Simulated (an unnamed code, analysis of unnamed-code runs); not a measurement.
# V_O (F centre) in CaO (Fm-3m), charge +1

One charge state (+1) of a vacancy in CaO (Fm-3m), run in a cell of 64 host atoms with 1 O taken out.

Calculated with the unnamed code; plane-wave PAW DFT, PBEsol; relaxation and single points of a defect supercell at fixed charge in a uniform background.

**1. The structure**

The cell holds 63 atoms: 32 Ca and 31 O. Cell: a = 9.535 Å, b = 9.535 Å, c = 9.535 Å, α = 90.0°, β = 90.0°, γ = 90.0°. It derives from CaO (space group Fm-3m). Nearest the centre at fractional (0.250, 0.500, 0.500): Ca12 at 2.38 Å, Ca27 at 2.38 Å, Ca28 at 2.38 Å, Ca19 at 2.38 Å, Ca25 at 2.38 Å, Ca56 at 2.38 Å, O14 at 3.37 Å, O8 at 3.37 Å. The cell carries charge +1.

As a file:

```xyz
63
Lattice="9.5352 0.0000 0.0000 0.0000 9.5352 0.0000 0.0000 0.0000 9.5352" Properties=species:S:1:pos:R:3 pbc="T T T"
Ca    0.0000    0.0000    0.0000
Ca    0.0000    2.3838    2.3838
Ca    2.3838    0.0000    2.3838
Ca    2.3838    2.3838    0.0000
O     0.0000    0.0000    2.3838
O     0.0000    2.3838    0.0000
O     2.3838    0.0000    0.0000
O     2.3838    2.3838    2.3838
Ca    0.0000    0.0000    4.7676
Ca    0.0000    2.3838    7.1514
Ca    2.3838    0.0000    7.1514
Ca    2.3838    2.3838    4.7676
O     0.0000    0.0000    7.1514
O     0.0000    2.3838    4.7676
O     2.3838    0.0000    4.7676
O     2.3838    2.3838    7.1514
Ca    0.0000    4.7676    0.0000
Ca    0.0000    7.1514    2.3838
Ca    2.3838    4.7676    2.3838
Ca    2.3838    7.1514    0.0000
O     0.0000    4.7676    2.3838
O     0.0000    7.1514    0.0000
O     2.3838    4.7676    0.0000
O     2.3838    7.1514    2.3838
Ca    0.0000    4.7676    4.7676
Ca    0.0000    7.1514    7.1514
Ca    2.3838    4.7676    7.1514
Ca    2.3838    7.1514    4.7676
O     0.0000    4.7676    7.1514
O     0.0000    7.1514    4.7676
O     2.3838    7.1514    7.1514
Ca    4.7676    0.0000    0.0000
Ca    4.7676    2.3838    2.3838
Ca    7.1514    0.0000    2.3838
Ca    7.1514    2.3838    0.0000
O     4.7676    0.0000    2.3838
O     4.7676    2.3838    0.0000
O     7.1514    0.0000    0.0000
O     7.1514    2.3838    2.3838
Ca    4.7676    0.0000    4.7676
Ca    4.7676    2.3838    7.1514
Ca    7.1514    0.0000    7.1514
Ca    7.1514    2.3838    4.7676
O     4.7676    0.0000    7.1514
O     4.7676    2.3838    4.7676
O     7.1514    0.0000    4.7676
O     7.1514    2.3838    7.1514
Ca    4.7676    4.7676    0.0000
Ca    4.7676    7.1514    2.3838
Ca    7.1514    4.7676    2.3838
Ca    7.1514    7.1514    0.0000
O     4.7676    4.7676    2.3838
O     4.7676    7.1514    0.0000
O     7.1514    4.7676    0.0000
O     7.1514    7.1514    2.3838
Ca    4.7676    4.7676    4.7676
Ca    4.7676    7.1514    7.1514
Ca    7.1514    4.7676    7.1514
Ca    7.1514    7.1514    4.7676
O     4.7676    4.7676    7.1514
O     4.7676    7.1514    4.7676
O     7.1514    4.7676    4.7676
O     7.1514    7.1514    7.1514
```

The host's dielectric constants go in as inputs: 3.86 for the electrons alone, 15.75 with the ions, computed on the host (DFPT, PBEsol).

The cell's shortest repeat is 9.5 Å.

The run is spin-polarised, with the moment locked to 1 μB.

**2. Geometry, PBEsol**

Each atom starts 0.05 Å or so off its site in a random direction: a symmetric start keeps its symmetry, and would miss off-centre moves and Jahn–Teller distortions. Forces are taken at the zone centre alone. The cell holds 1 electron fewer than the neutral one, with a uniform background that keeps it neutral on the whole. The electron count is odd, so at least one spin is unpaired; this run locks the moment at 1 μB.

qp1_M1.relax_smeared/input.yaml

```yaml
crystal:
  lattice:
    - [4.7676, 0.0, 0.0]
    - [0.0, 4.7676, 0.0]
    - [0.0, 0.0, 4.7676]
  atoms:
    - { symbol: Ca, position: [0.0, 0.0, 0.0] }
    - { symbol: Ca, position: [0.0, 0.5, 0.5] }
    - { symbol: Ca, position: [0.5, 0.0, 0.5] }
    - { symbol: Ca, position: [0.5, 0.5, 0.0] }
    - { symbol: O, position: [0.0, 0.0, 0.5] }
    - { symbol: O, position: [0.0, 0.5, 0.0] }
    - { symbol: O, position: [0.5, 0.0, 0.0] }
    - { symbol: O, position: [0.5, 0.5, 0.5] }
  supercell: [2, 2, 2]
  defects: [{ vacancy: 30 }]
total_charge: 1
basis:
  ecutwfc: 420
  xc_grid: 2
hamiltonian:
  xc: pbesol
kpoints:
  mp_grid: { grid: [1, 1, 1] }
magnetization:
  spin_polarized: true
  initial_magnetization: 1
  spin_locking: { lock_magnetization: hard }
scf:
  occupations: { method: fermi_dirac, width: 0.01 }
  max_iter: 100
output:
  forces: true
  charged_corrections: { epsilon: 3.86, static_epsilon: 15.75 }
relax:
  f_tol: 0.01
  max_steps: 80
  random_displacement: { amplitude: 0.05, seed: 7 }
checkpoint:
  write: "../qp1_M1.relax_smeared.run"
  compress: false
  write_wavefunctions: true
  write_every: 100000
```

The run is started by

```sh
dft run input.yaml --threads 4 --pin off --max-ram 7536MiB --backend cpu --events-out ev --progress --plain --runs-dir out
```

Numbers of over 12 decimals in the logs are rounded to 6 here.

What it wrote:

```text
[... repeated set-up lines and file paths are left out, and long positions are rounded to six places ...]
Engine: dft, x86_64-unknown-linux-gnu
Pseudopotentials: kind: paw
Pseudopotential: Ca, paw, valence charge 10, recommended cutoff 420 eV (normal), Ca.paw
Pseudopotential: O, paw, valence charge 6, recommended cutoff 420 eV (normal), O.paw
Functional definition: PBEsol
  exchange = pbesol_x
  correlation = pbesol_c
Crystal: 63 atoms, lattice volume = 866.941 Å³
Basis set: ecut = 420 eV, 16879 PW (Γ), exchange–correlation on 128×128×128 points (8 copies of the dense FFT grid, shifted against one another)
Bands: 316, of which v1, the nominal top of the filled ones, is band 253 counted from 1 (252 counted from 0)
Symmetry: 1 space group operations
k-points: 1
Non-local potential: Ca, projectors of the file, l = 0: 3, l = 1: 2, l = 2: 2
Non-local potential: O, projectors of the file, l = 0: 2, l = 1: 2, l = 2: 1
PAW form: soft (Blöchl's): semilocal exchange-correlation on the pseudo side does not see the compensation charge
PAW frozen core: Ca, regenerated for the run's functional, and the local potential with it (the file was generated under x = pbe(κ = 0.804, μ = 0.219515), c = pbe(β = 0.066725))
PAW frozen core: O, regenerated for the run's functional, and the local potential with it (the file was generated under x = pbe(κ = 0.804, μ = 0.219515), c = pbe(β = 0.066725))
PAW one-centre angular grid: Ca, 110 points (default); XC on 64 Gauss nodes
PAW one-centre angular grid: O, 110 points (default); XC on 64 Gauss nodes
Initial density: superposition of atomic densities (chi_scale 0.1, normalization cell, long waves kept (reshape's long-wave potential 0.38 eV rms))
Starting moments: Σ|m| = 1 μB on 63 of 63 sites
Initial wavefunctions: pseudopotential atomic-orbital guess
Functional: x = pbesol(κ = 0.804, μ = 0.123457), c = pbesol(β = 0.046)
SCF iter   1: F=—  HF=-74924.075301 eV  |F-HF|=—  |Δ(HF+E_count)|=         —  Δρ=5.63e-2 (↑5.42e-2 ↓5.63e-2)  dr2=1.07e2  dr2_m=2.44e-2  M=1.000 μB ∫|m|=1.028 μB  β_m=0.30  ethr=3.10e-3  ⟨swp⟩=7.0  Hψ=2620  notcnv=0  defer=98
preconditioner: auto → Resta (q_TF=auto, 2.493 Å⁻¹)  ε∞=3.6  [insulator: Δε(μ)=1.572 eV  Ē_g=16.567 eV  σ=0.010 eV  W_gap=0.51  n_scr=250 (ndim 8)  ℏωp=26.5 eV  f_vac=0.000  D(μ)=61.77/eV (n_scr^D=690)  ε∞_Penn≈3.6]
spin=Collinear: Resta preconditioning applied to the charge; magnetization (m = ρ↑ − ρ↓) channel mixes plain (no charge-response kernel on spin).
SCF iter   2: F=—  HF=-74903.679147 eV  |F-HF|=—  |Δ(HF+E_count)|=    2.04e1  Δρ=1.89e-2 (↑1.82e-2 ↓1.89e-2)  dr2=1.31e1  dr2_m=6.88e-2  M=1.000 μB ∫|m|=1.097 μB  β_m=0.34  ethr=3.10e-3  ⟨swp⟩=4.0  Hψ=1254  notcnv=0  defer=108
SCF iter   3: F=—  HF=-74901.519727 eV  |F-HF|=—  |Δ(HF+E_count)|=    2.16e0  Δρ=1.17e-2 (↑1.11e-2 ↓1.17e-2)  dr2=5.18e0  dr2_m=2.92e-2  M=1.000 μB ∫|m|=1.076 μB  β_m=0.61  ethr=2.59e-3  ⟨swp⟩=2.5  Hψ=743  notcnv=0  defer=115
SCF iter   4: F=—  HF=-74901.120612 eV  |F-HF|=—  |Δ(HF+E_count)|=   3.99e-1  Δρ=3.74e-3 (↑3.60e-3 ↓3.74e-3)  dr2=4.01e-1  dr2_m=8.55e-4  M=1.000 μB ∫|m|=1.049 μB  β_m=0.66  ethr=1.02e-3  ⟨swp⟩=4.0  Hψ=1403  notcnv=0  defer=118
SCF iter   5: F=—  HF=-74901.163565 eV  |F-HF|=—  |Δ(HF+E_count)|=   4.30e-2  Δρ=2.01e-3 (↑1.96e-3 ↓2.01e-3)  dr2=1.26e-1  dr2_m=1.79e-4  M=1.000 μB ∫|m|=1.043 μB  β_m=0.63  ethr=7.95e-5  ⟨swp⟩=2.5  Hψ=774  notcnv=0  defer=118
SCF iter   6: F=—  HF=-74901.160858 eV  |F-HF|=—  |Δ(HF+E_count)|=   2.71e-3  Δρ=3.91e-4 (↑3.36e-4 ↓3.91e-4)  dr2=5.88e-3  dr2_m=3.06e-5  M=1.000 μB ∫|m|=1.040 μB  β_m=0.73  ethr=2.50e-5  ⟨swp⟩=2.5  Hψ=878  notcnv=0  defer=118
SCF iter   7: F=—  HF=-74901.162955 eV  |F-HF|=—  |Δ(HF+E_count)|=   2.10e-3  Δρ=1.25e-4 (↑1.16e-4 ↓1.25e-4)  dr2=6.07e-4  dr2_m=5.70e-6  M=1.000 μB ∫|m|=1.040 μB  β_m=0.79  ethr=1.17e-6  ⟨swp⟩=4.0  Hψ=821  notcnv=0  defer=117
SCF iter   8: F=—  HF=-74901.165464 eV  |F-HF|=—  |Δ(HF+E_count)|=   2.51e-3  Δρ=7.84e-5 (↑7.73e-5 ↓7.84e-5)  dr2=1.94e-4  dr2_m=8.27e-7  M=1.000 μB ∫|m|=1.040 μB  β_m=0.67  ethr=1.20e-7  ⟨swp⟩=2.5  Hψ=913  notcnv=0  defer=117
SCF iter   9: F=—  HF=-74901.165426 eV  |F-HF|=—  |Δ(HF+E_count)|=   3.81e-5  Δρ=2.24e-5 (↑1.76e-5 ↓2.24e-5)  dr2=1.70e-5  dr2_m=2.75e-7  M=1.000 μB ∫|m|=1.040 μB  β_m=0.78  ethr=3.85e-8  ⟨swp⟩=2.0  Hψ=758  notcnv=0  defer=117
SCF iter  10: F=-74901.165420 eV  HF=-74901.165421 eV  |F-HF|=5.85e-7  |Δ(HF+E_count)|=   5.06e-6  Δρ=5.01e-6 (↑4.64e-6 ↓5.01e-6)  dr2=9.82e-7  dr2_m=1.23e-8  M=1.000 μB ∫|m|=1.041 μB  ethr=4.95e-10  ⟨swp⟩=3.5  Hψ=1651  notcnv=0
SCF 1 converged in 10 iterations: F = -74901.165420 eV  dr2 = 9.82e-7
  greatest PAW one-centre occupation: 0.996 electrons in one spin orbital (limit 2), on the Ca atom at site 27 (counted from 0), in its partial waves of l = 0
relax step   1: F+E_penalty+E_count = -74901.16542032 eV  Δ(F+E_penalty+E_count) = +0.000e0 eV  max|allowed force component| = 1.840e0 eV/Å  Δτ_max = 0.0000 Å  (10 SCF iters, dr2 threshold 2.50e-6 eV, accepted)
[... the SCF cycles and remarks between the steps are left out from here to the last step ...]
relax step   2: F+E_penalty+E_count = -74902.09350240 eV  Δ(F+E_penalty+E_count) = -9.281e-1 eV  max|allowed force component| = 9.978e-1 eV/Å  Δτ_max = 0.1949 Å  (7 SCF iters, dr2 threshold 1.00e-4 eV, accepted)
relax step   3: F+E_penalty+E_count = -74902.39314378 eV  Δ(F+E_penalty+E_count) = -2.996e-1 eV  max|allowed force component| = 5.101e-2 eV/Å  Δτ_max = 0.0772 Å  (6 SCF iters, dr2 threshold 6.22e-5 eV, accepted)
relax step   4: F+E_penalty+E_count = -74902.39442442 eV  Δ(F+E_penalty+E_count) = -1.281e-3 eV  max|allowed force component| = 1.729e-3 eV/Å  Δτ_max = 0.0046 Å  (6 SCF iters, dr2 threshold 1.63e-7 eV, accepted)
iter 1 solved again at ethr=2.00e-11 eV; its pass at ethr=3.10e-3 eV (dr2=1.01e-7 eV) is discarded
SCF iter   1: F=—  HF=-74902.394424 eV  |F-HF|=—  |Δ(HF+E_count)|=         —  Δρ=1.95e-6 (↑1.94e-6 ↓1.95e-6)  dr2=1.04e-7  dr2_m=6.77e-11  M=1.000 μB ∫|m|=1.035 μB  β_m=0.30  ethr=2.00e-11  ⟨swp⟩=1.0  Hψ=1752  notcnv=0  defer=114
SCF iter   2: F=-74902.394424 eV  HF=-74902.394424 eV  |F-HF|=3.96e-9  |Δ(HF+E_count)|=   1.38e-8  Δρ=7.45e-7 (↑7.31e-7 ↓7.45e-7)  dr2=1.40e-8  dr2_m=3.69e-11  M=1.000 μB ∫|m|=1.035 μB  ethr=1.98e-11  ⟨swp⟩=1.0  Hψ=1404  notcnv=0
SCF 5 converged in 2 iterations: F = -74902.394424 eV  dr2 = 1.40e-8
relax step   5: F+E_penalty+E_count = -74902.39442448 eV  Δ(F+E_penalty+E_count) = -5.712e-8 eV  max|allowed force component| = 1.735e-3 eV/Å  Δτ_max = 0.0000 Å  (2 SCF iters, accepted)
NSCF: frozen V_eff on 1 k-points
the band table was solved once a step of the walk had ended and its energy, with any forces and stress, was formed, with the checks that follow a solve (2611 applications of the Hamiltonian). They found nothing against the state; [...]
SCF converged after 2 iterations
Magnetization: 1.0000 μB (253.0000 up, 252.0000 down)
Absolute magnetization: 1.0383 μB (∫|ρ↑−ρ↓|, with the PAW one-centre terms)
Spin contamination: 0.0020 ħ² per cell (⟨S²⟩ above its minimum at these occupations)
Per-site moments (μB) at R_I (Å): [(2.715294212310719e-5, 0.978592), (2.8500934767330965e-5, 0.982432), (0.000459154, 0.972264), [... 60 left out ...]
Free energy (F): -74902.394424 eV
Harris-Foulkes:  -74902.394424 eV  (|F-HF|=3.96e-9)
Internal energy: -74902.394424 eV  (E = F + TS)
E sigma→0 (E₀):  -74902.394424 eV
Fermi energy:    10.148069 (↑ 10.359254, ↓ 9.325888) eV
--- Per-component energies (eV) ---
  E_band       = -3140.834710
  E_kinetic    = 14397.792990
  E_local      = -28464.185894  (includes V_loc(G=0)·N_el)
  E_nonlocal   = 3562.302198
  E_hartree    = 9481.613157
  E_xc         = -6660.397302
  E_vxc        = -8423.552809  (∫ρ·V_xc dr)
  E_paw        = -31497.415750  (= ΣΔE_a)
  E_vpaw       = -3176.488817  (= ΣTr[D̂ρ^β])
  E_aug_tail   = 0.074526  (compensation charges beyond the density's cutoff)
  E_ewald      = -35727.073694
  E_core_change = 4.895343  (= ΣΔE_core)
  E_smearing   = -0.000000  (= −TS)
  E_closure    = 0.000000  (closes the sum)
  E_deformation_potential = 19.537434  (in the stress; not in F)
  Σ components = -74902.394424   (vs F -74902.394424, Δ=0.00e0)
--- Forces (eV/Å), atoms counted from 1 ---
  atom   1  Ca     0.00012038     0.00069840    -0.00002053
  atom   2  Ca    -0.00038451     0.00041417    -0.00000022
  [... 5 atoms left out ...]
  atom   8  O      0.00030335    -0.00005204    -0.00018233
  [... 3 atoms left out ...]
  atom  12  Ca    -0.00033705    -0.00144965     0.00014996
  [... 1 atom left out ...]
  atom  14  O      0.00051652    -0.00006122    -0.00023640
  [... 4 atoms left out ...]
  atom  19  Ca    -0.00044188     0.00034110    -0.00160032
  [... 5 atoms left out ...]
  atom  25  Ca    -0.00167067     0.00014345    -0.00012721
  [... 1 atom left out ...]
  atom  27  Ca     0.00047238     0.00054670     0.00169249
  atom  28  Ca    -0.00022914     0.00173281    -0.00000820
  [... 16 atoms left out ...]
  atom  45  O     -0.00014268    -0.00017260    -0.00017087
  [... 6 atoms left out ...]
  atom  52  O      0.00002752    -0.00046661     0.00010149
  [... 3 atoms left out ...]
  atom  56  Ca     0.00168562     0.00020379     0.00064338
  [... 7 atoms left out ...]
  max |Σ_I F_I| component: 1.35e-4 eV/Å
--- Charged-cell corrections in eV (Makov–Payne, q = +1.000 e, ε = 15.750) ---
  F (periodic)     = -74902.394424  (uncorrected; the corrections below are reported, never added to it)
  E_corr1          = +0.136024  (monopole, q²α_M/2εL)
  F Makov-Payne    = -74902.258400  (F + E_corr1; no measured alignment; for a localised charge, not one spread in a band: unchecked)
  no potential alignment in this run, which stands beside a crystal: run the host's input off dft write-host-input, and read the two finished runs by dft place-levels (neither reads a slab, a wire or a sheet, whose cell leaves a vacuum)
--- Band table (eV) ---
  k-point 0 ↑: bands = ["-29.6288", "-29.5869", "-29.5868", "-29.5867", [... 308 left out ...] "15.5801", "15.5854", "15.6190", "15.6191"]
  k-point 0 ↓: bands = ["-29.6069", "-29.5636", "-29.5635", "-29.5597", [... 308 left out ...] "15.5929", "15.6130", "15.6255", "15.6255"]
--- Relaxed structure (5 steps of the walk, 5 accepted, 0 SCFs on fresh bases) ---
  F+E_penalty+E_count = -74902.39442448 eV   max|allowed force component| = 1.735e-3 eV/Å
  atoms:
    - { symbol: Ca, position: [-0.000764, -0.000657, -0.000136] }
    - { symbol: Ca, position: [0.000678, 0.249566, 0.250089] }
    [... 5 atoms left out ...]
    - { symbol: O, position: [0.250440, 0.251373, 0.251893] }
    [... 3 atoms left out ...]
    - { symbol: Ca, position: [0.250452, 0.236741, 0.499865] }
    [... 1 atom left out ...]
    - { symbol: O, position: [0.002453, 0.251371, 0.499877] }
    [... 4 atoms left out ...]
    - { symbol: Ca, position: [0.250454, 0.499346, 0.237258] }
    [... 5 atoms left out ...]
    - { symbol: Ca, position: [-0.012156, 0.499347, 0.499867] }
    [... 1 atom left out ...]
    - { symbol: Ca, position: [0.250443, 0.499346, 0.762475] }
    - { symbol: Ca, position: [0.250451, 0.761953, 0.499869] }
    [... 16 atoms left out ...]
    - { symbol: O, position: [0.498430, 0.251375, 0.499875] }
    [... 6 atoms left out ...]
    - { symbol: O, position: [0.498431, 0.499365, 0.251885] }
    [... 3 atoms left out ...]
    - { symbol: Ca, position: [0.513061, 0.499347, 0.499862] }
    [... 7 atoms left out ...]
```

It took 55 s on 4 threads of AMD EPYC 7R43, shared host; peak memory 1.8 GiB.

The steps of the relaxation:

```csv
step,energy less that of the first step (eV),largest force component (eV/Å)
1,0.0000,1.8403
2,-0.9281,0.9978
3,-1.2277,0.0510
4,-1.2290,0.0017
5,-1.2290,0.0017
```

The atoms that moved most (Å, from the sites as typed, ahead of the random displacement, the mean shift of all atoms taken out):

```csv
atom,dx,dy,dz,length
Ca56,0.120,0.000,0.000,0.120
Ca12,0.000,-0.120,0.000,0.120
Ca19,0.000,0.000,-0.120,0.120
Ca27,0.000,0.000,0.120,0.120
Ca25,-0.120,0.000,0.000,0.120
Ca28,0.000,0.120,0.000,0.120
O16,0.000,0.019,-0.019,0.027
O8,0.000,0.019,0.019,0.027
```

The largest force component ends at 0.0017 eV/Å, within the tolerance of 0.01 eV/Å. The energy fell by 1.23 eV, counted from the randomly displaced start.

The atoms nearest to the centre after the run:

```csv
atom,distance (Å)
Ca28,2.498
Ca25,2.500
Ca27,2.503
Ca19,2.505
Ca56,2.508
Ca12,2.510
O30,3.337
O31,3.339
O29,3.340
O24,3.341
O21,3.342
O61,3.343
O14,3.345
O60,3.346
O16,3.347
O52,3.348
```

(Part 1 of 2 ends here.)

[Logs are printed without paths, hosts, clocks, repeated set-up lines and the standing remarks that a program may print on its own settings, such as how far it seeks lower states.]

[Hosts, paths, dates, database ids (printed as entryN), source tags and the programs' standing remarks are cut or masked in the printed files.]

[A defect's name tells the site on which it was built; relaxed atoms can leave that site.]

[For some hosts the program warned that the k-mesh of the response run may be too coarse for force constants and the static dielectric constant; such warnings are not shown here.]
